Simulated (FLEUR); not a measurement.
# Collinear magnetic orders of SmSbTe with FLEUR, part 2 of 3

A self-consistent run ends on one state, which hangs on the start. Several orders of SmSbTe are started in FLEUR and their energies compared.

FLEUR MaX-R8.1; PBE with U = 6 eV on Sm f; all-electron FLAPW, Dirac cores, scalar-relativistic bands.

So far. Step 2 (Start 1: ferro ++): After 46 cycles the largest moment stands at 5.14 μB.

### Step 3. Order 2, typed as antiferro +-

An opposed order shows whether neighbours prefer unlike signs.

Input file inp.xml:

```
<?xml version="1.0" encoding="UTF-8" standalone="no"?>
<fleurInput fleurInputVersion="0.39">
   <comment>
      SmSbTe
   </comment>
   <calculationSetup>
      <cutoffs Kmax="3.6" Gmax="10.8" GmaxXC="10.8" numbands="0"/>
      <scfLoop itmax="120" minDistance="0.0001" maxIterBroyd="15" imix="Anderson" alpha="0.05" precondParam="0.0" spinf="2.0" sdNocoIR="T"/>
      <coreElectrons ctail="T" frcor="F" kcrel="0" coretail_lmax="0"/>
      <xcFunctional name="pbe" relativisticCorrections="F"/>
      <magnetism jspins="2"/>
      <soc l_soc="F" theta="0.0" phi="0.0" spav="F"/>
      <expertModes spex="0" secvar="F"/>
      <geometryOptimization l_f="F" forcealpha="1.0" forcemix="BFGS" epsdisp="0.00001" epsforce="0.00001"/>
      <ldaU l_linMix="F" mixParam="0.05" spinf="1.0"/>
   </calculationSetup>
   <cell>
      <bzIntegration valenceElectrons="94.0" mode="hist" fermiSmearingEnergy="0.00073499">
         <kPointListSelection listName="default-1"/>
         <xi:include xmlns:xi="http://www.w3.org/2001/XInclude" href="kpts.xml"> </xi:include>
      </bzIntegration>
      <xi:include xmlns:xi="http://www.w3.org/2001/XInclude" href="sym.xml"> </xi:include>
      <bulkLattice scale="1.0">
         <bravaisMatrix>
            <row-1>    8.1447380029584533     0.0000000000000000     0.0000000000000000</row-1>
            <row-2>    0.0000000000000000     8.1447380029584533     0.0000000000000000</row-2>
            <row-3>    0.0000000000000000     0.0000000000000000    17.9451819054452528</row-3>
         </bravaisMatrix>
      </bulkLattice>
   </cell>
   <atomSpecies>
      <species name="Samarium (5.001" element="Sm" atomicNumber="62">
         <mtSphere radius="2.8" gridPoints="925" logIncrement="0.014"/>
         <atomicCutoffs lmax="10" lnonsphr="8"/>
         <electronConfig flipSpins="F">
            <coreConfig>(1s1/2) (2s1/2) (2p1/2) (2p3/2) (3s1/2) (3p1/2) (3p3/2) (4s1/2) (3d3/2) (3d5/2) (4p1/2) (4p3/2) (4d3/2) (4d5/2)</coreConfig>
            <valenceConfig>(5s1/2) (5p1/2) (5p3/2) (6s1/2) (4f5/2) (4f7/2)</valenceConfig>
            <stateOccupation state="(4f5/2)" spinUp="2.0719285714286" spinDown="0.4995"/>
            <stateOccupation state="(4f7/2)" spinUp="3.4285714285714" spinDown="0.0"/>
         </electronConfig>
         <energyParameters s="6" p="6" d="5" f="4"/>
         <ldaU l="3" U="6.0" J="0.0" l_amf="F"/>
         <lo type="SCLO" l="0" n="5" eDeriv="0"/>
         <lo type="SCLO" l="1" n="5" eDeriv="0"/>
      </species>
      <species name="Samarium (-5.001" element="Sm" atomicNumber="62">
         <mtSphere radius="2.8" gridPoints="925" logIncrement="0.014"/>
         <atomicCutoffs lmax="10" lnonsphr="8"/>
         <electronConfig flipSpins="F">
            <coreConfig>(1s1/2) (2s1/2) (2p1/2) (2p3/2) (3s1/2) (3p1/2) (3p3/2) (4s1/2) (3d3/2) (3d5/2) (4p1/2) (4p3/2) (4d3/2) (4d5/2)</coreConfig>
            <valenceConfig>(5s1/2) (5p1/2) (5p3/2) (6s1/2) (4f5/2) (4f7/2)</valenceConfig>
            <stateOccupation state="(4f5/2)" spinUp="0.4995" spinDown="2.0719285714286"/>
            <stateOccupation state="(4f7/2)" spinUp="0.0" spinDown="3.4285714285714"/>
         </electronConfig>
         <energyParameters s="6" p="6" d="5" f="4"/>
         <ldaU l="3" U="6.0" J="0.0" l_amf="F"/>
         <lo type="SCLO" l="0" n="5" eDeriv="0"/>
         <lo type="SCLO" l="1" n="5" eDeriv="0"/>
      </species>
      <species name="Antimony (Sb)" element="Sb" atomicNumber="51">
         <mtSphere radius="2.8" gridPoints="925" logIncrement="0.014"/>
         <atomicCutoffs lmax="10" lnonsphr="8"/>
         <electronConfig flipSpins="F">
            <coreConfig>(1s1/2) (2s1/2) (2p1/2) (2p3/2) (3s1/2) (3p1/2) (3p3/2) (4s1/2) (3d3/2) (3d5/2) (4p1/2) (4p3/2)</coreConfig>
            <valenceConfig>(5s1/2) (4d3/2) (4d5/2) (5p1/2) (5p3/2)</valenceConfig>
            <stateOccupation state="(5p1/2)" spinUp="0.500000" spinDown="0.500000"/>
            <stateOccupation state="(5p3/2)" spinUp="1.000000" spinDown="1.000000"/>
         </electronConfig>
         <energyParameters s="5" p="5" d="5" f="4"/>
         <lo type="SCLO" l="2" n="4" eDeriv="0"/>
      </species>
      <species name="Tellurium (Te)" element="Te" atomicNumber="52">
         <mtSphere radius="2.8" gridPoints="925" logIncrement="0.014"/>
         <atomicCutoffs lmax="10" lnonsphr="8"/>
         <electronConfig flipSpins="F">
            <coreConfig>(1s1/2) (2s1/2) (2p1/2) (2p3/2) (3s1/2) (3p1/2) (3p3/2) (4s1/2) (3d3/2) (3d5/2) (4p1/2) (4p3/2)</coreConfig>
            <valenceConfig>(5s1/2) (4d3/2) (4d5/2) (5p1/2) (5p3/2)</valenceConfig>
            <stateOccupation state="(5p1/2)" spinUp="0.666667" spinDown="0.666667"/>
            <stateOccupation state="(5p3/2)" spinUp="1.333333" spinDown="1.333333"/>
         </electronConfig>
         <energyParameters s="5" p="5" d="5" f="4"/>
         <lo type="SCLO" l="2" n="4" eDeriv="0"/>
      </species>
   </atomSpecies>
   <atomGroups>
      <atomGroup species="Samarium (5.001">
         <relPos label="                   1">.0000000000 1.000/2.000 -.2747641500</relPos>
         <force calculate="T" relaxXYZ="TTT"/>
      </atomGroup>
      <atomGroup species="Samarium (-5.001">
         <relPos label="                   2">1.000/2.000 .0000000000 .2747641500</relPos>
         <force calculate="T" relaxXYZ="TTT"/>
      </atomGroup>
      <atomGroup species="Antimony (Sb)">
         <relPos label="                   3">.0000000000 .0000000000 .0000000000</relPos>
         <relPos label="                   4">1.000/2.000 1.000/2.000 .0000000000</relPos>
         <force calculate="T" relaxXYZ="TTT"/>
      </atomGroup>
      <atomGroup species="Tellurium (Te)">
         <relPos label="                   5">.0000000000 1.000/2.000 .3753669400</relPos>
         <force calculate="T" relaxXYZ="TTT"/>
      </atomGroup>
      <atomGroup species="Tellurium (Te)">
         <relPos label="                   6">1.000/2.000 .0000000000 -.3753669400</relPos>
         <force calculate="T" relaxXYZ="TTT"/>
      </atomGroup>
   </atomGroups>
   <output dos="F" band="F" slice="F">
      <bandDOS minEnergy="-.5*Htr" maxEnergy="0.5*Htr" sigma="0.015" storeEVData="T"/>
      <plotting iplot="0" polar="F">
         <plot TwoD="T" vec1="  1.0  0.0  0.0" vec2="  0.0  1.0  0.0" vec3="  0.0  0.0  1.0" zero="  0.0  0.0  0.0" file="plot"/>
      </plotting>
      <moessbauerParams electricFieldGradient="F" isomerShift="F" coreHyperfine="F" valenceHyperfine="F"/>
   </output>
</fleurInput>
```

Input file crystal.txt:

```
SmSbTe
&input film=F cartesian=F /
4.31000974000  0.00000000000  0.00000000000
0.00000000000  4.31000974000  0.00000000000
0.00000000000  0.00000000000  9.49618131000
1.8897261246
1.0 1.0 1.0

6
62 0.00000000000  0.50000000000  0.72523585000 : 5.001
62 0.50000000000  0.00000000000  0.27476415000 : -5.001
51 0.00000000000  0.00000000000  0.00000000000
51 0.50000000000  0.50000000000  0.00000000000
52 0.00000000000  0.50000000000  0.37536694000
52 0.50000000000  0.00000000000  0.62463306000

&kpt div1=6 div2=6 div3=4 gamma=T /
```

Run with:

```console
OMP_NUM_THREADS=1 inpgen -f crystal.txt > inpgen.log  # inp.xml is then edited as shown
OMP_NUM_THREADS=1 mpirun -n 4 fleur_MPI > fleur.log
```

Output:

```text
[banner, memory and clock lines left out]
Welcome to FLEUR        (www.flapw.de)
      MaX-Release 8.1          (www.max-centre.eu)

 ========== k-point set info ==========
 Selected k-point list: default-1
 k-point list type: mesh
 0 x 0 x 0
 Number of k points: 32

 ------------Calculation Setup---------------------------
 Number of PE/node        :            4
 Number of OMP-threads    :            1
 k-points in parallel     :            4
 pe's per k-point         :            1
 No of k-point loops      :            8
 Eigenvalue solver        :       lapack
 Number of basis functions:         1024
 Approximate size of matrices (H+S) per k-point:         0.031 GB
 Iteration:     1   Distance:      26.85281513 me/bohr^3
 Iteration:     2   Distance:      24.73360600 me/bohr^3
 Iteration:     3   Distance:      17.24054389 me/bohr^3
 Iteration:     4   Distance:      40.69163900 me/bohr^3
 Iteration:     5   Distance:      40.36341018 me/bohr^3
 Invalid elements in DFT+U matrix after mixing:
 Reset of history
 Iteration:     6   Distance:      41.43557273 me/bohr^3
 Iteration:     7   Distance:      10.36397926 me/bohr^3
 Iteration:     8   Distance:      11.62162018 me/bohr^3
 Iteration:     9   Distance:      11.55311734 me/bohr^3
 Iteration:    10   Distance:      11.99252311 me/bohr^3
[... 61 iterations left out ...]
 Iteration:    72   Distance:       0.00908396 me/bohr^3
 Iteration:    73   Distance:       0.00380041 me/bohr^3
 Iteration:    74   Distance:       0.00112399 me/bohr^3
 Iteration:    75   Distance:       0.00048144 me/bohr^3
 Iteration:    76   Distance:       0.00101858 me/bohr^3
 Iteration:    77   Distance:       0.00050763 me/bohr^3
 Iteration:    78   Distance:       0.00063129 me/bohr^3
 Iteration:    79   Distance:       0.00019923 me/bohr^3
 Iteration:    80   Distance:       0.00013477 me/bohr^3
 Iteration:    81   Distance:       0.00009451 me/bohr^3

 ********************************************************************
 Run finished successfully
 Stop message:
   all done
 ********************************************************************

--- out.xml (last complete iteration) ---
<iteration numberForCurrentRun="   81" overallNumber="   81">
         [... left out ...]
         <bandgap value="0.0000006448" units="eV"/>
         <sumValenceSingleParticleEnergies value="-41.5403571924" units="Htr"/>
         <FermiEnergy value="0.2903636094" units="Htr"/>
         <valenceDensity>
            <mtCharges spin="1">
               <mtCharge atomType="1" total="9.5061667" s="1.0543788" p="2.9540345" d="0.4266148" f="5.0689814"/>
               <mtCharge atomType="2" total="4.3445468" s="1.0467906" p="2.9335382" d="0.3282742" f="0.0337807"/>
               <mtCharge atomType="3" total="6.7895982" s="0.7595878" p="0.9792313" d="5.0374155" f="0.0111011"/>
               <mtCharge atomType="4" total="7.3376098" s="0.8162018" p="1.4985264" d="5.0163834" f="0.0051960"/>
               <mtCharge atomType="5" total="7.2992213" s="0.8146742" p="1.4575478" d="5.0194017" f="0.0060146"/>
            </mtCharges>
            <mtCharges spin="2">
               <mtCharge atomType="1" total="4.3445471" s="1.0467906" p="2.9335382" d="0.3282744" f="0.0337808"/>
               <mtCharge atomType="2" total="9.5061675" s="1.0543788" p="2.9540345" d="0.4266145" f="5.0689825"/>
               <mtCharge atomType="3" total="6.7895982" s="0.7595878" p="0.9792313" d="5.0374155" f="0.0111011"/>
               <mtCharge atomType="4" total="7.2992224" s="0.8146743" p="1.4575488" d="5.0194017" f="0.0060146"/>
               <mtCharge atomType="5" total="7.3376087" s="0.8162017" p="1.4985255" d="5.0163833" f="0.0051960"/>
            </mtCharges>
            <spinDependentCharge spin="1" total="46.9999994" interstitial="4.9332584" mtSpheres="42.0667410"/>
            <spinDependentCharge spin="2" total="47.0000006" interstitial="4.9332584" mtSpheres="42.0667422"/>
            <totalCharge value="94.0000000000"/>
         </valenceDensity>
         [... left out ...]
         <magneticMomentsInMTSpheres units="muBohr">
            <globalMagMoment atomType="1" vec="0.00000   0.00000   5.16162"/>
            <localMagMoment atomType="1" vec="0.00000   0.00000   5.16162"/>
            <globalMagMoment atomType="2" vec="0.00000   0.00000  -5.16162"/>
            <localMagMoment atomType="2" vec="0.00000   0.00000  -5.16162"/>
            <globalMagMoment atomType="3" vec="0.00000   0.00000   0.00000"/>
            <localMagMoment atomType="3" vec="0.00000   0.00000   0.00000"/>
            <globalMagMoment atomType="4" vec="0.00000   0.00000   0.03839"/>
            <localMagMoment atomType="4" vec="0.00000   0.00000   0.03839"/>
            <globalMagMoment atomType="5" vec="0.00000   0.00000  -0.03839"/>
            <localMagMoment atomType="5" vec="0.00000   0.00000  -0.03839"/>
         </magneticMomentsInMTSpheres>
         [... left out ...]
         <totalEnergy value="   -47430.7878510088" units="Htr">
            <sumOfEigenvalues value="   -28956.8251744116">
               <coreElectrons value="-28915.2848172192"/>
               <valenceElectrons value="-41.5403571924"/>
            </sumOfEigenvalues>
            <densityCoulombPotentialIntegral value="-78122.1662076780"/>
            <densityEffectivePotentialIntegral value="-79646.2182839340"/>
            <chargeDenXCDenIntegral value="-1167.0737676824"/>
            <FockExchangeEnergyValence value="0.0000000000"/>
            <FockExchangeEnergyCore value="0.0000000000"/>
         [... left out ...]
            <dftUCorrection value="-1.0903013473"/>
            <tkbTimesEntropy value="0.0003297809"/>
            <freeEnergy value="-47430.7881807897"/>
            <extrapolationTo0K value="-47430.7880158993"/>
         </totalEnergy>
         <ldaUDensityMatrix>
            <densityMatrixFor spin="1" atomType="1" uIndex="1" l="3" U="6.00000000" J="0.00000000">
               (+0.66765,+0.00000) (+0.00000,+0.00000) (+0.00000,+0.00000) (+0.00000,+0.00000) (-0.44935,-0.00321) (+0.00000,+0.00000) (+0.00000,+0.00000)
               (+0.00000,+0.00000) (+0.99344,+0.00000) (+0.00000,+0.00000) (+0.00000,+0.00000) (+0.00000,+0.00000) (+0.00025,+0.00000) (+0.00000,+0.00000)
               (+0.00000,+0.00000) (+0.00000,+0.00000) (+0.37635,+0.00000) (+0.00000,+0.00000) (+0.00000,+0.00000) (+0.00000,+0.00000) (-0.44935,+0.00321)
               (+0.00000,+0.00000) (+0.00000,+0.00000) (+0.00000,+0.00000) (+0.99410,+0.00000) (+0.00000,+0.00000) (+0.00000,+0.00000) (+0.00000,+0.00000)
               (-0.44935,+0.00321) (+0.00000,+0.00000) (+0.00000,+0.00000) (+0.00000,+0.00000) (+0.37635,+0.00000) (+0.00000,+0.00000) (+0.00000,+0.00000)
               (+0.00000,+0.00000) (+0.00025,+0.00000) (+0.00000,+0.00000) (+0.00000,+0.00000) (+0.00000,+0.00000) (+0.99344,+0.00000) (+0.00000,+0.00000)
               (+0.00000,+0.00000) (+0.00000,+0.00000) (-0.44935,-0.00321) (+0.00000,+0.00000) (+0.00000,+0.00000) (+0.00000,+0.00000) (+0.66765,+0.00000)
            </densityMatrixFor>
            <densityMatrixFor spin="1" atomType="2" uIndex="2" l="3" U="6.00000000" J="0.00000000">
               (+0.00504,+0.00000) (+0.00000,+0.00000) (+0.00000,+0.00000) (+0.00000,+0.00000) (-0.00205,+0.00006) (+0.00000,+0.00000) (+0.00000,+0.00000)
               (+0.00000,+0.00000) (+0.00413,+0.00000) (+0.00000,+0.00000) (+0.00000,+0.00000) (+0.00000,+0.00000) (-0.00028,+0.00000) (+0.00000,+0.00000)
               (+0.00000,+0.00000) (+0.00000,+0.00000) (+0.00498,+0.00000) (+0.00000,+0.00000) (+0.00000,+0.00000) (+0.00000,+0.00000) (-0.00205,-0.00006)
               (+0.00000,+0.00000) (+0.00000,+0.00000) (+0.00000,+0.00000) (+0.00548,+0.00000) (+0.00000,+0.00000) (+0.00000,+0.00000) (+0.00000,+0.00000)
               (-0.00205,-0.00006) (+0.00000,+0.00000) (+0.00000,+0.00000) (+0.00000,+0.00000) (+0.00498,+0.00000) (+0.00000,+0.00000) (+0.00000,+0.00000)
               (+0.00000,+0.00000) (-0.00028,+0.00000) (+0.00000,+0.00000) (+0.00000,+0.00000) (+0.00000,+0.00000) (+0.00413,+0.00000) (+0.00000,+0.00000)
               (+0.00000,+0.00000) (+0.00000,+0.00000) (-0.00205,+0.00006) (+0.00000,+0.00000) (+0.00000,+0.00000) (+0.00000,+0.00000) (+0.00504,+0.00000)
            </densityMatrixFor>
            <densityMatrixFor spin="2" atomType="1" uIndex="1" l="3" U="6.00000000" J="0.00000000">
               (+0.00504,+0.00000) (+0.00000,+0.00000) (+0.00000,+0.00000) (+0.00000,+0.00000) (-0.00205,-0.00006) (+0.00000,+0.00000) (+0.00000,+0.00000)
               (+0.00000,+0.00000) (+0.00413,+0.00000) (+0.00000,+0.00000) (+0.00000,+0.00000) (+0.00000,+0.00000) (-0.00028,+0.00000) (+0.00000,+0.00000)
               (+0.00000,+0.00000) (+0.00000,+0.00000) (+0.00498,+0.00000) (+0.00000,+0.00000) (+0.00000,+0.00000) (+0.00000,+0.00000) (-0.00205,+0.00006)
               (+0.00000,+0.00000) (+0.00000,+0.00000) (+0.00000,+0.00000) (+0.00548,+0.00000) (+0.00000,+0.00000) (+0.00000,+0.00000) (+0.00000,+0.00000)
               (-0.00205,+0.00006) (+0.00000,+0.00000) (+0.00000,+0.00000) (+0.00000,+0.00000) (+0.00498,+0.00000) (+0.00000,+0.00000) (+0.00000,+0.00000)
               (+0.00000,+0.00000) (-0.00028,+0.00000) (+0.00000,+0.00000) (+0.00000,+0.00000) (+0.00000,+0.00000) (+0.00413,+0.00000) (+0.00000,+0.00000)
               (+0.00000,+0.00000) (+0.00000,+0.00000) (-0.00205,-0.00006) (+0.00000,+0.00000) (+0.00000,+0.00000) (+0.00000,+0.00000) (+0.00504,+0.00000)
            </densityMatrixFor>
            <densityMatrixFor spin="2" atomType="2" uIndex="2" l="3" U="6.00000000" J="0.00000000">
               (+0.66765,+0.00000) (+0.00000,+0.00000) (+0.00000,+0.00000) (+0.00000,+0.00000) (-0.44935,+0.00321) (+0.00000,+0.00000) (+0.00000,+0.00000)
               (+0.00000,+0.00000) (+0.99344,+0.00000) (+0.00000,+0.00000) (+0.00000,+0.00000) (+0.00000,+0.00000) (+0.00025,+0.00000) (+0.00000,+0.00000)
               (+0.00000,+0.00000) (+0.00000,+0.00000) (+0.37635,+0.00000) (+0.00000,+0.00000) (+0.00000,+0.00000) (+0.00000,+0.00000) (-0.44935,-0.00321)
[... rest left out ...]
```

Elapsed: 34 min, on 4 MPI ranks of Arm Neoverse V1, shared host; peak memory 0.69 GiB; 2.3 h of CPU time.

Spin moment in the muffin-tin sphere by atom:

```
atom  spin moment in the muffin-tin sphere (μB)
 Sm1                                       5.16
 Sm2                                      -5.16
 Sb3                                       0.00
 Sb4                                       0.00
 Te5                                       0.04
 Te6                                      -0.04
```

Read from the output:

| Quantity | Value |
| --- | --- |
| free energy | -1290657.4971 eV |
| program's band gap on this mesh (in a metal only a level spacing) | 6.45e-7 eV |
| magnetization | 0 μB |
| final state | antiferromagnetic |

It lies 4.49 meV a seeded atom under the first start, and its largest moment is 5.16 μB against 5.14 μB.

### Step 4. The states side by side

Free energies are divided by the number of seeded atoms.

Orders:

```
       start                                  final state  typed order kept  energy over the lowest (meV a seeded atom)  largest sphere moment (μB)  net moment (μB a primitive cell)  mesh matched  CPU time (s)
    ferro ++  ferromagnetic, with opposed induced moments               yes                                       4.491                       5.138                             10.13           yes          1879
antiferro +-                            antiferromagnetic               yes                                           0                       5.162                                 0           yes          8153
```

(Part 2 of 3 ends here.)

[Logs and program files are shortened in this print: banners, set-up blocks, solver, clock and traceback lines can be left out without a mark of their own.]

[Logs are printed without paths, hosts, clocks, repeated set-up lines and the standing remarks that a program may print on its own settings, such as how far it seeks lower states.]

[Hosts, paths, dates, database ids (printed as entryN), source tags and the programs' standing remarks are cut or masked in the printed files.]

[Where a cell is said to come from a database of computed structures, the database is the Materials Project.]
